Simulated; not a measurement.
**How settings change the result for glassy Al2O3 (180 atoms)**

Aim: see how far forces, energy, pressure and gap of glassy Al2O3 (180 atoms) move when the settings change, and what each change costs. A setting counts as converged where the r.m.s. difference of forces stays under 1 % of the r.m.s. force.

Main program and level: unnamed code; Kohn-Sham DFT, PBE, PAW (set soft_2), plane waves.

**What experiment says.** The mean number of oxygen atoms around aluminium in anodized alumina glass was determined from the peak areas of a solid-state aluminium NMR spectrum (“Structure of alumina glass”, 2022, PMC8752723): number of O about Al 4.73.

Report form: the programs' logs are mostly left out.

**1. The structure**

The cell holds 180 atoms: 72 Al and 108 O. Its edges and angles: a = 12.596 Å, b = 12.596 Å, c = 12.596 Å, α = 90.0°, β = 90.0°, γ = 90.0°. 180 atoms (72 Al, 108 O) placed at random at 3.05 g/cm³, melted at 4500 K for 20 ps at fixed volume with the Morse and Coulomb pair potential with partial charges (Pedone, Malavasi, Menziani, Cormack and Segre, J. Phys. Chem. B 110, 11780 (2006)). Quenched from 4500 K to 300 K at 20 K/ps and fixed volume, held 5 ps. The starting density is a measured one.

What the set-up can't give: The quench rate of 20 K/ps far exceeds what a furnace or splat quench reaches, so expect more defects and frozen-in strain than in a real sample. The starting topology of bonds comes from the classical model, and needn't be the one that DFT or experiment would give. Only the Γ point is sampled in the main run, in a cell whose shortest periodic width is 13 Å.

**2. Plane-wave single point**

The first run fixes the reference, at a cutoff of 420 eV.

input.yaml

```yaml
crystal:
  lattice:
    - [12.5958, 0.0, 0.0]
    - [0.0, 12.5958, 0.0]
    - [0.0, 0.0, 12.5958]
  atoms:
    - { symbol: Al, position: [0.09844, 0.35257, 0.8387] }
    - { symbol: Al, position: [0.63482, 0.66544, 0.25388] }
    - { symbol: Al, position: [0.86758, 0.36187, 0.7569] }
    - { symbol: Al, position: [0.92127, 0.41456, 0.98736] }
    - { symbol: Al, position: [0.47199, 0.66721, 0.40301] }
    - { symbol: Al, position: [0.22901, 0.5698, 0.77552] }
    - { symbol: Al, position: [0.94924, 0.81588, 0.67912] }
    - { symbol: Al, position: [0.31596, 0.52431, 0.01444] }
    - { symbol: Al, position: [0.53604, 0.65996, 0.96498] }
    - { symbol: Al, position: [0.82184, 0.52958, 0.31438] }
    - { symbol: Al, position: [0.21902, 0.123, 0.81561] }
    - { symbol: Al, position: [0.31332, 0.93582, 0.12234] }
    - { symbol: Al, position: [0.99822, 0.14109, 0.72606] }
    - { symbol: Al, position: [0.1506, 0.92797, 0.95966] }
    - { symbol: Al, position: [0.43311, 0.25217, 0.78411] }
    - { symbol: Al, position: [0.09677, 0.42427, 0.51597] }
    - { symbol: Al, position: [0.44478, 0.07908, 0.53462] }
    - { symbol: Al, position: [0.5131, 0.41166, 0.97793] }
    - { symbol: Al, position: [0.80821, 0.58622, 0.67625] }
    - { symbol: Al, position: [0.92797, 0.06018, 0.47744] }
    - { symbol: Al, position: [0.69168, 0.52859, 0.85164] }
    - { symbol: Al, position: [0.10083, 0.62934, 0.43104] }
    - { symbol: Al, position: [0.6795, 0.186, 0.77958] }
    - { symbol: Al, position: [0.79049, 0.16323, 0.5982] }
    - { symbol: Al, position: [0.58165, 0.85669, 0.10955] }
    - { symbol: Al, position: [0.60167, 0.39572, 0.67707] }
    - { symbol: Al, position: [0.18034, 0.76117, 0.63149] }
    - { symbol: Al, position: [0.91103, 0.93986, 0.89069] }
    - { symbol: Al, position: [0.89529, 0.74541, 0.35128] }
    - { symbol: Al, position: [0.42914, 0.16404, 0.18941] }
    - { symbol: Al, position: [0.89799, 0.29668, 0.4032] }
    - { symbol: Al, position: [0.62329, 0.10449, 0.01572] }
    [... 142 atom lines left out ...]
    - { symbol: O, position: [0.20658, 0.89103, 0.39632] }
    - { symbol: O, position: [0.8942, 0.71165, 0.21624] }
    - { symbol: O, position: [0.4678, 0.84475, 0.19663] }
    - { symbol: O, position: [0.98504, 0.09097, 0.15403] }
    - { symbol: O, position: [0.00287, 0.9348, 0.99709] }
    - { symbol: O, position: [0.06912, 0.8403, 0.60198] }
kpoints:
  mp_grid: { grid: [1, 1, 1] }
hamiltonian:
  xc: pbe
scf:
  occupations: { method: fixed }
output:
  forces: true
  stress: true
  populations: true
  dos:
    method: { smearing: { sigma: 0.15 } }
    de: 0.1
    projected: { site_lists: { Al: [Al], O: [O] } }
  eigenvalues: true
  write_density: true
  write_potential: true
  volumetric_format: npy
```

Command:

```console
$ dft run input.yaml --threads 4 --pin off --max-ram 8192MiB --backend cpu --events-out ev --progress --plain --runs-dir out
```

Run time: 56 s. Hardware: 4 threads of Arm Neoverse V2, shared host; peak memory 3.3 GiB; 3.7 min of CPU time.

The run gave:

```yaml
free_energy: -100217.5130 eV
free_energy_per_atom: -556.7640 eV/atom
scf_cycles: 9
pressure: 4.442 GPa
r_m_s_force_component: 0.9606 eV/Å
longest_force: 3.779 eV/Å
fermi_energy: 5.611 eV
spacing_of_highest_filled_and_lowest_empty_level: 2.901 eV
spilling_of_the_projection: 0.008376
```

The r.m.s. force component of 0.96 eV/Å and the pressure of 4.4 GPa set the scale for the differences below.

**3. Cutoff 350 eV**

A lower cutoff means fewer plane waves; the question is what that does to the forces. It goes from 420 to 350 eV.

input.yaml, as its differences from that of step 2:

```diff
@@ -22,4 +22,3 @@
   eigenvalues: true
-  write_density: true
-  write_potential: true
-  volumetric_format: npy
+basis:
+  ecutwfc: "350 eV"
```

It took 44 s on 4 threads; peak memory 2.6 GiB.

The program notes that the cutoff lies under the one recommended for these potentials.

Forces differ from the reference by 10 meV/Å r.m.s., 1.1 % of their size, over a tolerance of 1 %; the energy by +54 meV/atom, the pressure by -0.12 GPa and the gap by -0.010 eV.

**4. Cutoff 600 eV**

The basis is enlarged, to see how much basis error the reference still holds. It goes from 420 to 600 eV.

input.yaml, as its differences from that of step 3:

```diff
@@ -18,3 +18,3 @@
   dos:
-    method: { smearing: { sigma: 0.15 } }
+    method: { smearing: { sigma: 0.08 } }
     de: 0.1
@@ -23,2 +23,2 @@
 basis:
-  ecutwfc: "350 eV"
+  ecutwfc: "600 eV"
```

Wall time 89 s (4 threads); peak memory 5 GiB; 5.8 min of CPU time.

Forces differ from the reference by 0.64 meV/Å r.m.s., 0.067 % of their size, well within a tolerance of 1 %; the energy by -3.5 meV/atom. It took 89 s and 9 cycles; the reference's time can't be set against it, since the two runs asked for unlike analyses.

**5. Dispersion D3(BJ)**

Semilocal functionals miss long-range dispersion, so a term for it is added. Such a term doesn't depend on the density, so the levels stay.

This step: Kohn-Sham DFT, PBE+D3(BJ), PAW (set soft_2), plane waves.

input.yaml, as its differences from that of step 4:

```diff
@@ -11,2 +11,3 @@
   xc: pbe
+  dispersion: d3bj
 scf:
@@ -22,3 +23 @@
   eigenvalues: true
-basis:
-  ecutwfc: "600 eV"
```

It took 56 s on 4 threads; peak memory 3.3 GiB.

Forces differ from the reference by 5.5 meV/Å r.m.s., 0.57 % of their size; the pressure by -2.7 GPa.

**6. Functional r2SCAN (500 eV)**

The meta-GGA r2SCAN uses the kinetic energy density as well as the density and its gradient. Besides, the cutoff goes from 420 to 500 eV.

This step: Kohn-Sham DFT, r2SCAN, PAW (set soft_2), plane waves.

input.yaml, as its differences from that of step 5:

```diff
@@ -10,4 +10,3 @@
 hamiltonian:
-  xc: pbe
-  dispersion: d3bj
+  xc: r2scan
 scf:
@@ -19,3 +18,3 @@
   dos:
-    method: { smearing: { sigma: 0.08 } }
+    method: { smearing: { sigma: 0.1 } }
     de: 0.1
```

Run time: 2.1 min. Hardware: 4 threads; peak memory 6.1 GiB.

Forces differ from the reference by 74 meV/Å r.m.s., 7.7 % of their size; the pressure by -5.3 GPa and the gap by +0.63 eV. It took 2.1 min and 9 cycles; the reference's time can't be set against it, since the two runs asked for unlike analyses.

**7. Charge +1 (smearing 0.025 eV, spin polarised)**

One electron is taken out with the atoms held, which probes the frontier levels; spin is allowed. Besides, the occupations change to fermi-dirac smearing of 0.025 eV.

This step: Kohn-Sham DFT, PBE, PAW (set soft_2), plane waves.

input.yaml, the sections that differ from step 6:

```yaml
total_charge: 1
hamiltonian:
  xc: pbe
scf:
  occupations: { method: fermi_dirac, width: 0.025 }
  lower_state_search: "off"
output:
  forces: true
  stress: true
  populations: true
  dos:
    method: { smearing: { sigma: 0.08 } }
    de: 0.1
    projected: { site_lists: { Al: [Al], O: [O] } }
  eigenvalues: true
  write_density: true
  write_potential: true
  volumetric_format: npy
magnetization:
  spin_polarized: true
# crystal, kpoints: as in step 6
```

Elapsed: 4.4 min, on 4 threads; peak memory 5.5 GiB.

The program notes that spin was on with no starting moments.

Keys that differ from the reference: magnetization.spin_polarized = true, scf.lower_state_search = "off", scf.occupations.method = "fermi_dirac", scf.occupations.width = 0.025 and total_charge = 1.

Forces differ from the reference by 102 meV/Å r.m.s., 11 % of their size. It took 4.7 times the reference's time (shared host, so rough). The two runs also began from different starting densities, which bears on cycles and time. The charged cell sits on a uniform background, and 5 levels, counted over both spins, are partly filled, with a moment of 0.93 μB; smearing, self-interaction or a start without moments can each leave the charge so.

Numbers from this run:

```
free energy                             : -100222.7547 eV
free energy per atom                    : -556.7931 eV/atom
SCF cycles                              : 44
pressure                                : 4.835 GPa
r.m.s. force component                  : 0.9508 eV/Å
longest force                           : 3.895 eV/Å
Fermi energy                            : 5.087 eV
levels partly filled by over 2 per cent : 5
total moment                            : 0.9348 μB
absolute moment                         : 1.018 μB
spilling of the projection              : 0.00832
```

Length of the force by element and coordination:

```tsv
element	coordination	atoms	mean length of the force (eV/Å)	spread	least	most
Al	all	72	1.63	0.654	0.157	3.45
Al	4	54	1.65	0.653	0.157	3.45
Al	5	16	1.58	0.678	0.457	2.77
Al	6	2	1.33	0.263	1.07	1.60
O	all	108	1.38	0.758	0.238	3.89
O	2	18	1.41	0.793	0.460	3.51
O	3	88	1.36	0.751	0.238	3.89
O	4	2	1.88	0.476	1.41	2.36
```

Löwdin charges by element and coordination (they lack the spilled electrons, 0.040 e an atom on average):

```tsv
element	coordination	atoms	mean charge (e)	spread	least	most
Al	all	72	1.37	0.0267	1.28	1.41
Al	4	54	1.37	0.0186	1.33	1.41
Al	5	16	1.35	0.0238	1.29	1.38
Al	6	2	1.28	0.0075	1.28	1.29
O	all	108	-0.835	0.0193	-0.882	-0.782
O	2	18	-0.851	0.0225	-0.882	-0.801
O	3	88	-0.832	0.0162	-0.871	-0.782
O	4	2	-0.797	0.0063	-0.803	-0.791
```

Magnetic moments by element and coordination:

```tsv
element	coordination	atoms	mean moment (μB)	spread	least	most
Al	all	72	0	1.0e-4	-5.0e-4	1.0e-4
Al	4	54	0	1.0e-4	-5.0e-4	1.0e-4
Al	5	16	0	1.0e-4	-2.0e-4	0
Al	6	2	0	0	0	0
O	all	108	0.0068	0.0155	0	0.117
O	2	18	0.0257	0.0278	2.0e-4	0.117
O	3	88	0.0031	0.0071	0	0.0409
O	4	2	5.0e-4	2.0e-4	3.0e-4	7.0e-4
```

Density of states as counts of states in windows of 1 eV (from the Fermi level), total and the larger projections:

```tsv
from (eV)	to (eV)	total up	total down	O p	Al p	O s
-18	-17	43.1	42.9	0.4	14.5	67.3
-17	-16	28.6	27.0	0.2	7.7	45.7
-16	-15	2.1	4.1	0.0	0.9	5.0
-15	-8	0.0	0.0	0.0	0.0	0.0
-8	-7	0.9	0.9	1.3	0.1	0.0
-7	-6	27.5	27.4	41.3	3.9	1.0
-6	-5	36.7	36.6	56.4	7.9	1.6
-5	-4	46.7	46.6	75.1	12.3	1.8
-4	-3	56.7	56.5	97.4	11.3	1.6
-3	-2	59.0	58.9	107.5	6.9	1.2
-2	-1	54.4	54.3	102.6	3.4	0.8
-1	0	42.0	41.7	80.0	2.0	0.4
0	1	0.1	1.2	1.2	0.0	0.0
1	3	0.0	0.0	0.0	0.0	0.0
3	4	1.0	1.0	0.0	0.1	0.6
4	5	1.8	1.7	0.5	1.2	0.8
```

The curve was stored every 0.10 eV, coarse against its broadening of 0.08 eV, so these counts are rough.

Between -20 and -18 eV lie 68 more states.

The levels nearest the highest filled one (over half full), pooled over k-points and spins:

```tsv
level less the highest filled one (eV)	occupation
-0.0986	0.983
-0.0704	0.948
-0.0628	0.931
-0.045	0.869
-0.0312	0.792
0	0.523
3.45	0
3.45	0
4.70	0
4.71	0
4.98	0
4.99	0
```

Spin density in the ac plane at fractional y = 0.132, with atoms of Al and O within 0.2 Å of it.

Ten even steps from '0' (-0.08 × 1e-2 e/Å³) to '9' (3.37 × 1e-2 e/Å³), each cell a mean:
```
00000000000000000000000000000000000
00000000000000000000000000000000000
00000000000000000000000000000000000
10000000000000000000000000000000001
10000000000000000000000000000000000
00000000000000000000000000000000000
00000000000000000000000000000000000
00000000000000000000000000000000000
00000000000011000000000000000001310
00000000000472000000000000000000320
00000000001693000000000000000000110
00000000000110000000000000000000000
00000111000000000001100000000000000
00000000000000000000000000000000000
00000000000000000000000000000000000
00000000000000000000000000000000000
00000000000000000000000000000000000
00000000000000000000000000000000000
00000000000000000000000000000000000
00000000000000000000000000000000000
00000000000000000000000000000000000
00000000000000000000000000000000000
00000000000000000000000000000000000
00000000000000000000000000000000000
```
Columns run along a (12.6 Å), rows up along c (12.6 Å). Atoms in or near the plane, at fractional coordinates: Al at (0.22, 0.82), Al at (0.00, 0.73), Al at (0.19, 0.14), Al at (0.62, 0.35), O at (0.14, 0.70), O at (0.75, 0.12), O at (0.18, 0.47), O at (0.56, 0.48), O at (0.93, 0.61), O at (0.37, 0.83).

Electrostatic potential energy in the ac plane at fractional y = 0.132, with atoms of Al and O within 0.2 Å of it. With pseudopotentials it is smooth inside the atoms' cores, unlike the true potential.

Ten even steps from '0' (-27 eV) to '9' (12 eV), each cell a mean:
```
99999999999999999987544568999999999
99999999889999999998877767999999999
99999876678875799999988888999999999
99998645546500079999987777899999999
67888546646620289999875445789999987
54687554457898999999875445789999755
75550027788999999999987666889998646
44650027889999999999999877777888754
78898776678757998999999987544572015
99999754456100677789999986455450005
99999865568423544689999987544576458
99999523789998545652279999887887678
89997000699999877720039999999986667
78877324899999999973257789999988644
67544578889999999986455478999999721
87544578888999999985576468999999987
98765226899999999866444578999999999
99986003899998767524777889999999999
99998546889875444567999999999999999
58986454478874454589999998789999863
38985576467676545789999981017999852
89986444573148888888877771017999988
99998777887689999987544477789999999
99999999999999999986455458999999999
```
Columns run along a (12.6 Å; values clipped at the 3rd and 97th percentile), rows up along c (12.6 Å). Atoms in or near the plane, at fractional coordinates: Al at (0.22, 0.82), Al at (0.00, 0.73), Al at (0.19, 0.14), Al at (0.62, 0.35), O at (0.14, 0.70), O at (0.75, 0.12), O at (0.18, 0.47), O at (0.56, 0.48), O at (0.93, 0.61), O at (0.37, 0.83).

**8. K-mesh 2×2×2**

A denser mesh tests the sampling of the Brillouin zone.

input.yaml, the sections that differ from step 7:

```yaml
kpoints:
  mp_grid: { grid: [2, 2, 2] }
scf:
  occupations: { method: fixed }
output:
  forces: true
  stress: true
  populations: true
  dos:
    method: { smearing: { sigma: 0.15 } }
    de: 0.1
    projected: { site_lists: { Al: [Al], O: [O] } }
  eigenvalues: true
# crystal, hamiltonian: as in step 7
# total_charge: removed
# magnetization: removed
```

Run time: 57 min. Hardware: 4 threads; peak memory 8.1 GiB; 3.7 h of CPU time.

The program notes that it cut back its work space to fit the memory limit. Further notices: band edge not confirmed under output density.

Forces differ from the reference by 1.4 meV/Å r.m.s., 0.15 % of their size, well within a tolerance of 1 %; the energy by -0.40 meV/atom. It took 57 min and 10 cycles; the reference's time can't be set against it, since the two runs asked for unlike analyses.

**9. A changed input**

A doubtful change is made on purpose, to see how the program answers.

input.yaml

```yaml
crystal:
  lattice:
    - [12.5958, 0.0, 0.0]
    - [0.0, 12.5958, 0.0]
    - [0.0, 0.0, 12.5958]
  atoms:
    - { symbol: ALx, position: [0.09844, 0.35257, 0.8387] }
    - { symbol: Al, position: [0.63482, 0.66544, 0.25388] }
    - { symbol: Al, position: [0.86758, 0.36187, 0.7569] }
    - { symbol: Al, position: [0.92127, 0.41456, 0.98736] }
    - { symbol: Al, position: [0.47199, 0.66721, 0.40301] }
    - { symbol: Al, position: [0.22901, 0.5698, 0.77552] }
    - { symbol: Al, position: [0.94924, 0.81588, 0.67912] }
    - { symbol: Al, position: [0.31596, 0.52431, 0.01444] }
    - { symbol: Al, position: [0.53604, 0.65996, 0.96498] }
    - { symbol: Al, position: [0.82184, 0.52958, 0.31438] }
    - { symbol: Al, position: [0.21902, 0.123, 0.81561] }
    - { symbol: Al, position: [0.31332, 0.93582, 0.12234] }
    - { symbol: Al, position: [0.99822, 0.14109, 0.72606] }
    - { symbol: Al, position: [0.1506, 0.92797, 0.95966] }
    - { symbol: Al, position: [0.43311, 0.25217, 0.78411] }
    - { symbol: Al, position: [0.09677, 0.42427, 0.51597] }
    - { symbol: Al, position: [0.44478, 0.07908, 0.53462] }
    - { symbol: Al, position: [0.5131, 0.41166, 0.97793] }
    - { symbol: Al, position: [0.80821, 0.58622, 0.67625] }
    - { symbol: Al, position: [0.92797, 0.06018, 0.47744] }
    - { symbol: Al, position: [0.69168, 0.52859, 0.85164] }
    - { symbol: Al, position: [0.10083, 0.62934, 0.43104] }
    - { symbol: Al, position: [0.6795, 0.186, 0.77958] }
    - { symbol: Al, position: [0.79049, 0.16323, 0.5982] }
    - { symbol: Al, position: [0.58165, 0.85669, 0.10955] }
    - { symbol: Al, position: [0.60167, 0.39572, 0.67707] }
    - { symbol: Al, position: [0.18034, 0.76117, 0.63149] }
    - { symbol: Al, position: [0.91103, 0.93986, 0.89069] }
    - { symbol: Al, position: [0.89529, 0.74541, 0.35128] }
    - { symbol: Al, position: [0.42914, 0.16404, 0.18941] }
    - { symbol: Al, position: [0.89799, 0.29668, 0.4032] }
    - { symbol: Al, position: [0.62329, 0.10449, 0.01572] }
    [... 142 atom lines left out ...]
    - { symbol: O, position: [0.20658, 0.89103, 0.39632] }
    - { symbol: O, position: [0.8942, 0.71165, 0.21624] }
    - { symbol: O, position: [0.4678, 0.84475, 0.19663] }
    - { symbol: O, position: [0.98504, 0.09097, 0.15403] }
    - { symbol: O, position: [0.00287, 0.9348, 0.99709] }
    - { symbol: O, position: [0.06912, 0.8403, 0.60198] }
kpoints:
  mp_grid: { grid: [1, 1, 1] }
hamiltonian:
  xc: pbe
scf:
  occupations: { method: fixed }
  max_iter: 50
output:
  forces: true
```

Wall time 0.02 s (4 threads); peak memory 0.036 GiB.

The run ended with an error.

The program's message: “Error: YAML parse error: error: line 7 column 17: `ALx` is not an element symbol (H … Og, case-exact)”

The fault in the input: an unknown element (crystal.atoms[0].symbol = "ALx"). The fix is to type the element's symbol rightly.

**10. Other settings**

Changed here: hamiltonian.pseudopotentials.accuracy = "standard" and hamiltonian.pseudopotentials.kind = "nc".

This step: Kohn-Sham DFT, PBE, norm-conserving pseudopotentials, plane waves.

input.yaml

```yaml
crystal:
  lattice:
    - [12.5958, 0.0, 0.0]
    - [0.0, 12.5958, 0.0]
    - [0.0, 0.0, 12.5958]
  atoms:
    [... the 180 atom lines of step 2 ...]
kpoints:
  mp_grid: { grid: [1, 1, 1] }
hamiltonian:
  xc: pbe
  pseudopotentials: { kind: nc, accuracy: standard }
scf:
  occupations: { method: fixed }
output:
  forces: true
  stress: true
  populations: true
  dos:
    method: { smearing: { sigma: 0.1 } }
    de: 0.1
    projected: { site_lists: { Al: [Al], O: [O] } }
  eigenvalues: true
```

It took 6.6 min on 4 threads; peak memory 7.3 GiB.

Forces differ from the reference by 31 meV/Å r.m.s., 3.3 % of their size; the pressure by -0.55 GPa. It took 6.6 min and 13 cycles; the reference's time can't be set against it, since the two runs asked for unlike analyses.

(Part 1 of 2 ends here.)

[Logs are printed without paths, hosts, clocks, repeated set-up lines and the standing remarks that a program may print on its own settings, such as how far it seeks lower states.]

[Hosts, paths, dates, database ids (printed as entryN), source tags and the programs' standing remarks are cut or masked in the printed files.]
